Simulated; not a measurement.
# The hydrogen on a lattice site H_O in Ga2O3 (R-3c) at charge +1, part 2 of 2

How does the lattice of Ga2O3 (R-3c) respond to H_O at charge +1, and which states lie at the filling edge? The model is a cell of 80 host atoms with 1 O taken out and 1 H put in.

Plane-wave PAW DFT, PBE; relaxation and single points of a defect supercell at fixed charge in a uniform background.

So far: Starting point; Geometry, PBE.

**3. Single point on the relaxed structure**

Level of this step: plane-wave PAW DFT, PBE; single point of a charged defect supercell on the structure relaxed with PBE; PAW set soft_1.

This run also reports how far each state near the gap is spread.

Input file qp1.point/input.yaml:

```yaml
crystal:
  checkpoint: "../qp1.relax_smeared.run"
  host: checkpoint
total_charge: 1
basis:
  ecutwfc: 420
  xc_grid: 2
hamiltonian:
  xc: pbe
  pseudopotentials: { kind: paw, paw: { folder: soft_1 } }
kpoints:
  mp_grid: { grid: [1, 1, 1] }
scf:
  occupations: { method: fermi_dirac, width: 0.01 }
  max_iter: 80
output:
  forces: true
  eigenvalues: true
  charged_corrections:
    epsilon: [4.48, 4.48, 4.34]
    static_epsilon: [13.08, 13.08, 18.82]
    defect_position: [0.625, 0.27655, 0.47345]
  eigenstates: { localisation: true }
  populations: true
  band_densities: [{ bands: [v1, v1] }, { bands: [c1, c1] }]
  write_density: true
  write_potential: true
  volumetric_format: npy
checkpoint:
  read: "../qp1.relax_smeared.run"
  write: "../qp1.point.run"
  compress: false
  write_wavefunctions: false
  write_every: 100000
```

Started as:

```console
> dft run input.yaml --threads 4 --pin off --max-ram 7536MiB --backend cpu --events-out ev --progress --plain --runs-dir out
```

Numbers of over 12 decimals in the logs are rounded to 6 here.

The log of the run:

```text
[...]
crystal.checkpoint: the structure is that of <dir>, a `relax` run, at its step 6: its result, under pbe at a charge of 1 e; 80 atoms read, 0 with a starting moment; crystal.structure_sha256 for this input is
[...]
Crystal: 80 atoms, lattice volume = 804.916 Å³
Basis set: ecut = 420 eV, 15679 PW (Γ), exchange–correlation on 150×150×150 points (8 copies of the dense FFT grid, shifted against one another)
Bands: 429, of which v1, the nominal top of the filled ones, is band 349 counted from 1 (348 counted from 0)
Symmetry: 1 space group operations
[...]
k-points: 1
[...]
Stability of the state it starts from, as read at its close in the unpolarized treatment: not read negative (Ritz values of 1 − χ₀K, real part plus size of imaginary part, from 1.1 to 1.4, by its mixing steps under no symmetry)
[...]
SCF iter   1: F=—  HF=-147776.127575 eV  |F-HF|=—  |Δ(HF+E_count)|=         —  Δρ=2.86e-6  dr2=7.21e-8  ethr=3.26e-11  ⟨swp⟩=3.0  Hψ=1053  notcnv=0
[...]
SCF iter   2: F=-147776.127575 eV  HF=-147776.127575 eV  |F-HF|=1.05e-9  |Δ(HF+E_count)|=   1.69e-9  Δρ=1.43e-6  dr2=2.19e-8  ethr=1.03e-11  ⟨swp⟩=7.0  Hψ=2429  notcnv=0
SCF 1 converged in 2 iterations: F = -147776.127575 eV  dr2 = 2.19e-8
[...]
SCF converged after 2 iterations
Free energy (F): -147776.127575 eV
[...]
Internal energy: -147776.127575 eV  (E = F + TS)
E sigma→0 (E₀):  -147776.127575 eV
Fermi energy:    9.747098 eV
[...]
--- Forces (eV/Å), atoms counted from 1 ---
  atom   1  Ga     0.00453157    -0.00238891    -0.00196100
  atom   2  Ga     0.00121753    -0.00083424    -0.00186599
  [... 12 atoms left out ...]
  atom  15  O     -0.00078191     0.00076244     0.00145437
  [... 3 atoms left out ...]
  atom  19  O     -0.00077931     0.00221911     0.00053295
  [... 22 atoms left out ...]
  atom  42  Ga     0.00073605    -0.00568705     0.00222255
  [... 3 atoms left out ...]
  atom  46  O     -0.00071725     0.00013736     0.00065140
  [... 1 atom left out ...]
  atom  48  H     -0.00161338     0.00345304     0.00042618
  [... 4 atoms left out ...]
  atom  53  Ga     0.00104447     0.00082739    -0.00061857
  atom  54  Ga    -0.00046426    -0.00049760     0.00055543
  atom  55  O     -0.00155431     0.00212353    -0.00089795
  [... 24 atoms left out ...]
  atom  80  O     -0.00166986     0.00117588    -0.00071022
  max |Σ_I F_I| component: 1.93e-5 eV/Å
[...]
F Makov-Payne    = n/a  (the rows are of the electrons' constant alone; dft place-levels tells what screens the charge)
[...]
--- Band table (eV) ---
[...]
--- Löwdin populations: 80 sites ---
  site symbol       q [e]
     0     Ga     12.0263
     1     Ga     11.9447
  [... 12 atoms left out ...]
    14      O      6.6483
  [... 3 atoms left out ...]
    18      O      6.6480
  [... 22 atoms left out ...]
    41     Ga     12.0262
  [... 3 atoms left out ...]
    45      O      6.6577
  [... 1 atom left out ...]
    47      H      1.1504
  [... 4 atoms left out ...]
    52     Ga     11.9581
    53     Ga     11.9581
    54      O      6.6483
  [... 24 atoms left out ...]
    79      O      6.6480
  spilling = 0.002314 (of n_electrons = 698.000000)
--- Band densities, each state counted as filled ---
  window                                       electrons  max residual (eV)  cut levels
  bands: [v1, v1]                               2.000000            9.3e-10           0
  bands: [c1, c1]                               2.000000             2.2e-5           0
```

Elapsed: 8 s, on 4 threads of Arm Neoverse V2, shared host; peak memory 1.3 GiB; 29 s of CPU time.

From eigenstates.tsv, first k-point; energies on the run's zero. The participation number counts the atoms that a state is spread over, of 80; bands count from 0.

| spin | band | energy (eV) | occupation | participation | largest share on | share |
| --- | --- | --- | --- | --- | --- | --- |
| both | 343 | 8.330 | 2.00 | 33.1 | O38 | 0.09 |
| both | 344 | 8.338 | 2.00 | 34.5 | O8 | 0.06 |
| both | 345 | 8.341 | 2.00 | 34.3 | O79 | 0.06 |
| both | 346 | 8.349 | 2.00 | 31.2 | O29 | 0.07 |
| both | 347 | 8.359 | 2.00 | 27.0 | O67 | 0.10 |
| both | 348 | 8.395 | 2.00 | 30.7 | O49 | 0.06 |
| both | 349 | 11.099 | 0.00 | 75.1 | H48 | 0.03 |
| both | 350 | 12.909 | 0.00 | 11.9 | Ga1 | 0.15 |
| both | 351 | 13.559 | 0.00 | 19.2 | Ga53 | 0.11 |
| both | 352 | 13.811 | 0.00 | 47.0 | Ga53 | 0.06 |
| both | 353 | 14.018 | 0.00 | 59.6 | Ga31 | 0.03 |

Under PBE at the zone centre alone, the highest filled state is spread over 31 of 80 atoms, and the lowest empty one, 2.70 eV above it, is spread over 75 of 80 atoms.

Valence electrons by atom (Löwdin), nearest atoms first, with the excess over far atoms of the same element, which can also hold differences between inequivalent host sites (the log counts sites from 0):

| atom | distance from the centre (Å) | electrons | excess |
| --- | --- | --- | --- |
| H48 | 0.27 | 1.150 | - |
| Ga1 | 2.01 | 12.026 | 0.081 |
| Ga42 | 2.02 | 12.026 | 0.081 |
| Ga53 | 2.24 | 11.958 | 0.013 |
| Ga54 | 2.25 | 11.958 | 0.013 |
| O19 | 2.59 | 6.648 | -0.008 |
| O80 | 2.59 | 6.648 | -0.008 |
| O15 | 2.71 | 6.648 | -0.008 |

Smooth density of the highest filled band in the ab plane at fractional z = 0.473, through the centre, with atoms of Ga and O and H within 0.45 Å of it.

Ten steps, logarithmic in the rise over the least value, from '0' (0.00 × 1e-2 Å⁻³) to '9' (7.43 × 1e-2 Å⁻³), each cell a mean:
```
000232133200000000010132100000
111011012101320121000011100100
123210000001331244420000000110
025652000132110157752000000000
015985210134420027983100000000
025995211346421014896200024420
003675201369962003698510036762
100244200146885200245420014554
100001100002455310001110001233
100000000000122210000000000011
000000000011000000000011000000
000011001001100000010011100000
000012100000000000011100100000
000001100000100111000100000100
000000000000000233310000000000
000000000012100356642000000000
000110000024420146874201331100
000110000123542025675311366310
000000000134422002454310257510
000000000013420000123210023420
000000000000110000011100000110
011100000000000000001100000000
012211221000000001111210000000
001331343100000000120232000000
```
Columns run along a (10.8 Å), rows up along b (10.8 Å). Atoms in or near the plane, at fractional coordinates: Ga at (0.42, 0.43), O at (0.13, 0.27), O at (0.38, 0.22), Ga at (0.43, 0.93), O at (0.12, 0.78), Ga at (0.93, 0.43), H at (0.63, 0.30), O at (0.87, 0.22), Ga at (0.93, 0.93), O at (0.63, 0.78).

Smooth density of the lowest empty band in the ab plane at fractional z = 0.473, through the centre, with atoms of Ga and O and H within 0.45 Å of it.

Values in units of 1e-2 Å⁻³, 13 rows by 16 columns, each cell a mean:
```
0.2 0.1 0.1 0.0 0.1 0.6 0.5 0.6 0.2 0.1 0.0 0.0 0.2 0.7 0.5 0.6
0.2 0.1 0.1 0.1 0.1 0.3 0.5 0.6 0.2 0.1 0.1 0.1 0.1 0.3 0.6 0.7
0.2 1.2 1.2 0.1 0.2 0.1 0.2 0.3 0.2 1.1 1.4 0.1 0.2 0.1 0.3 0.3
0.2 0.3 0.7 0.1 0.2 0.1 0.6 0.1 0.2 0.2 0.7 0.1 0.2 0.2 0.7 0.1
0.3 0.6 0.3 0.1 0.2 0.2 0.1 0.0 0.3 0.5 0.2 0.1 0.1 0.2 0.1 0.0
0.3 0.4 0.3 0.2 0.2 0.2 0.1 0.1 0.2 0.4 0.2 0.1 0.1 0.2 0.2 0.1
0.2 0.1 0.0 0.0 0.2 0.4 0.2 0.0 0.0 0.1 0.1 0.0 0.2 0.5 0.6 0.4
0.3 0.1 0.1 0.1 0.1 0.4 0.1 0.1 0.2 0.2 0.0 0.1 0.1 0.5 0.3 0.6
0.2 0.6 0.4 0.1 0.1 0.1 0.1 0.0 0.6 2.8 1.5 0.1 0.1 0.1 0.3 0.6
0.1 0.8 1.7 0.1 0.2 0.2 0.3 0.0 0.1 1.7 2.8 0.5 0.0 0.0 0.2 0.1
0.2 0.3 0.2 0.1 0.1 0.1 0.3 0.1 0.2 0.1 0.2 0.1 0.0 0.0 0.1 0.1
0.3 0.5 0.4 0.2 0.1 0.1 0.1 0.1 0.3 0.4 0.2 0.1 0.1 0.1 0.1 0.1
0.2 0.2 0.1 0.1 0.2 0.3 0.3 0.2 0.2 0.2 0.1 0.1 0.2 0.4 0.3 0.2
```
Columns run along a (10.8 Å), rows up along b (10.8 Å). Atoms in or near the plane, at fractional coordinates: Ga at (0.42, 0.43), O at (0.13, 0.27), O at (0.38, 0.22), Ga at (0.43, 0.93), O at (0.12, 0.78), Ga at (0.93, 0.43), H at (0.63, 0.30), O at (0.87, 0.22), Ga at (0.93, 0.93), O at (0.63, 0.78).

Valence density in the ab plane at fractional z = 0.473, through the centre, with atoms of Ga and O and H within 0.45 Å of it. It is the smooth field of the valence electrons, not physical close to the nuclei.

Ten steps, logarithmic in the rise over the least value, from '0' (0.03 × 1e0 e/Å³) to '9' (8.70 × 1e0 e/Å³), each cell a mean:
```
000124432346641000124432346641
210012322248984210012222248984
333211111236996333211111235885
456642112233455456642112233454
357985322355433357985322455432
236897522367753236897522467753
223677532246764223677532246764
222344321124554222344321124554
223332110001222223322110001222
123432111100001123432111100000
012344321111000012344311111000
001244432233210001244432233210
000124432356531000124432246641
210012332258973100012322248984
333211111236885221101111235896
456642111233454333321112233454
357985322355532224542112455432
236897522367753112443212467642
223677532246764211222111257764
222344321123554321111100124554
223332110001222223221000001222
123442111000001123332111100001
012344311111000012344321221000
001244432233210001245432233210
```
Columns run along a (10.8 Å), rows up along b (10.8 Å). Atoms in or near the plane, at fractional coordinates: Ga at (0.42, 0.43), O at (0.13, 0.27), O at (0.38, 0.22), Ga at (0.43, 0.93), O at (0.12, 0.78), Ga at (0.93, 0.43), H at (0.63, 0.30), O at (0.87, 0.22), Ga at (0.93, 0.93), O at (0.63, 0.78).

From the caveats of place-levels on the PBE run of this state at the zone centre alone, each cut to its opening words:

- charge +1: it parts from the run at its places by a charge that spreads by about 4 Å along one vector (1.4 Å or more is wide), by its potential at epsilon [4.48, 4.48, [...]
- charge +1: its only k-point is the zone centre, where a defect's energies can be off by tenths of an eV or more
- charge +1: its displacements don't fall off away from the defect: farther atoms stand 0.013 Å off the host's places

**4. Outcome**

```yaml
charge: +1
total_moment: none, the run has no spin polarisation
energy_gained_in_the_first_finished_relaxation_of_this_state_as_set_up: 1.98 eV, from the randomly displaced start
largest_displacement_from_the_ideal_sites: 0.27 Å
neighbours_of_h48: Ga 1.89, Ga 1.89, Ga 2.45, Ga 2.45, O 2.71, O 2.71 Å
move_of_h48_off_its_site: 0.27 Å
highest_filled_state_at_the_first_k_point: spread over 31 of 80 atoms
lowest_empty_state_at_the_first_k_point: 2.70 eV above it, spread over 75 of 80 atoms
```

At charge +1 the cell relaxes by 1.98 eV from its start (a figure that depends in part on that start) in its first finished relaxation; after the last one (PBE) atoms stand up to 0.27 Å from the ideal sites; at the first k-point the highest filled state is spread over 31 of 80 atoms and the lowest empty one lies 2.70 eV above it. place-levels (PBE) holds charge +1 at 0 μB. The energy fell by 1.975 eV from the randomly displaced start; against the sites as typed, H48 ends farthest off, by 0.27 Å, once the mean shift is taken out. Against a neutral run at the same places, place-levels reads the difference in charge as wide (4.03 Å where it is widest against the cell, wide from 1.44 Å); the carrier so read can be that of either run. What this leaves open: sampling at the zone centre alone can move energies of charged and open-shell states by tenths of an eV or more in cells of this size; PBE makes the gap too small and tends to spread out bound carriers.

[Logs are printed without paths, hosts, clocks, repeated set-up lines and the standing remarks that a program may print on its own settings, such as how far it seeks lower states.]

[Hosts, paths, dates, database ids (printed as entryN), source tags and the programs' standing remarks are cut or masked in the printed files.]

[A defect's name tells the site on which it was built; relaxed atoms can leave that site.]

[For some hosts the program warned that the k-mesh of the response run may be too coarse for force constants and the static dielectric constant; such warnings are not shown here.]
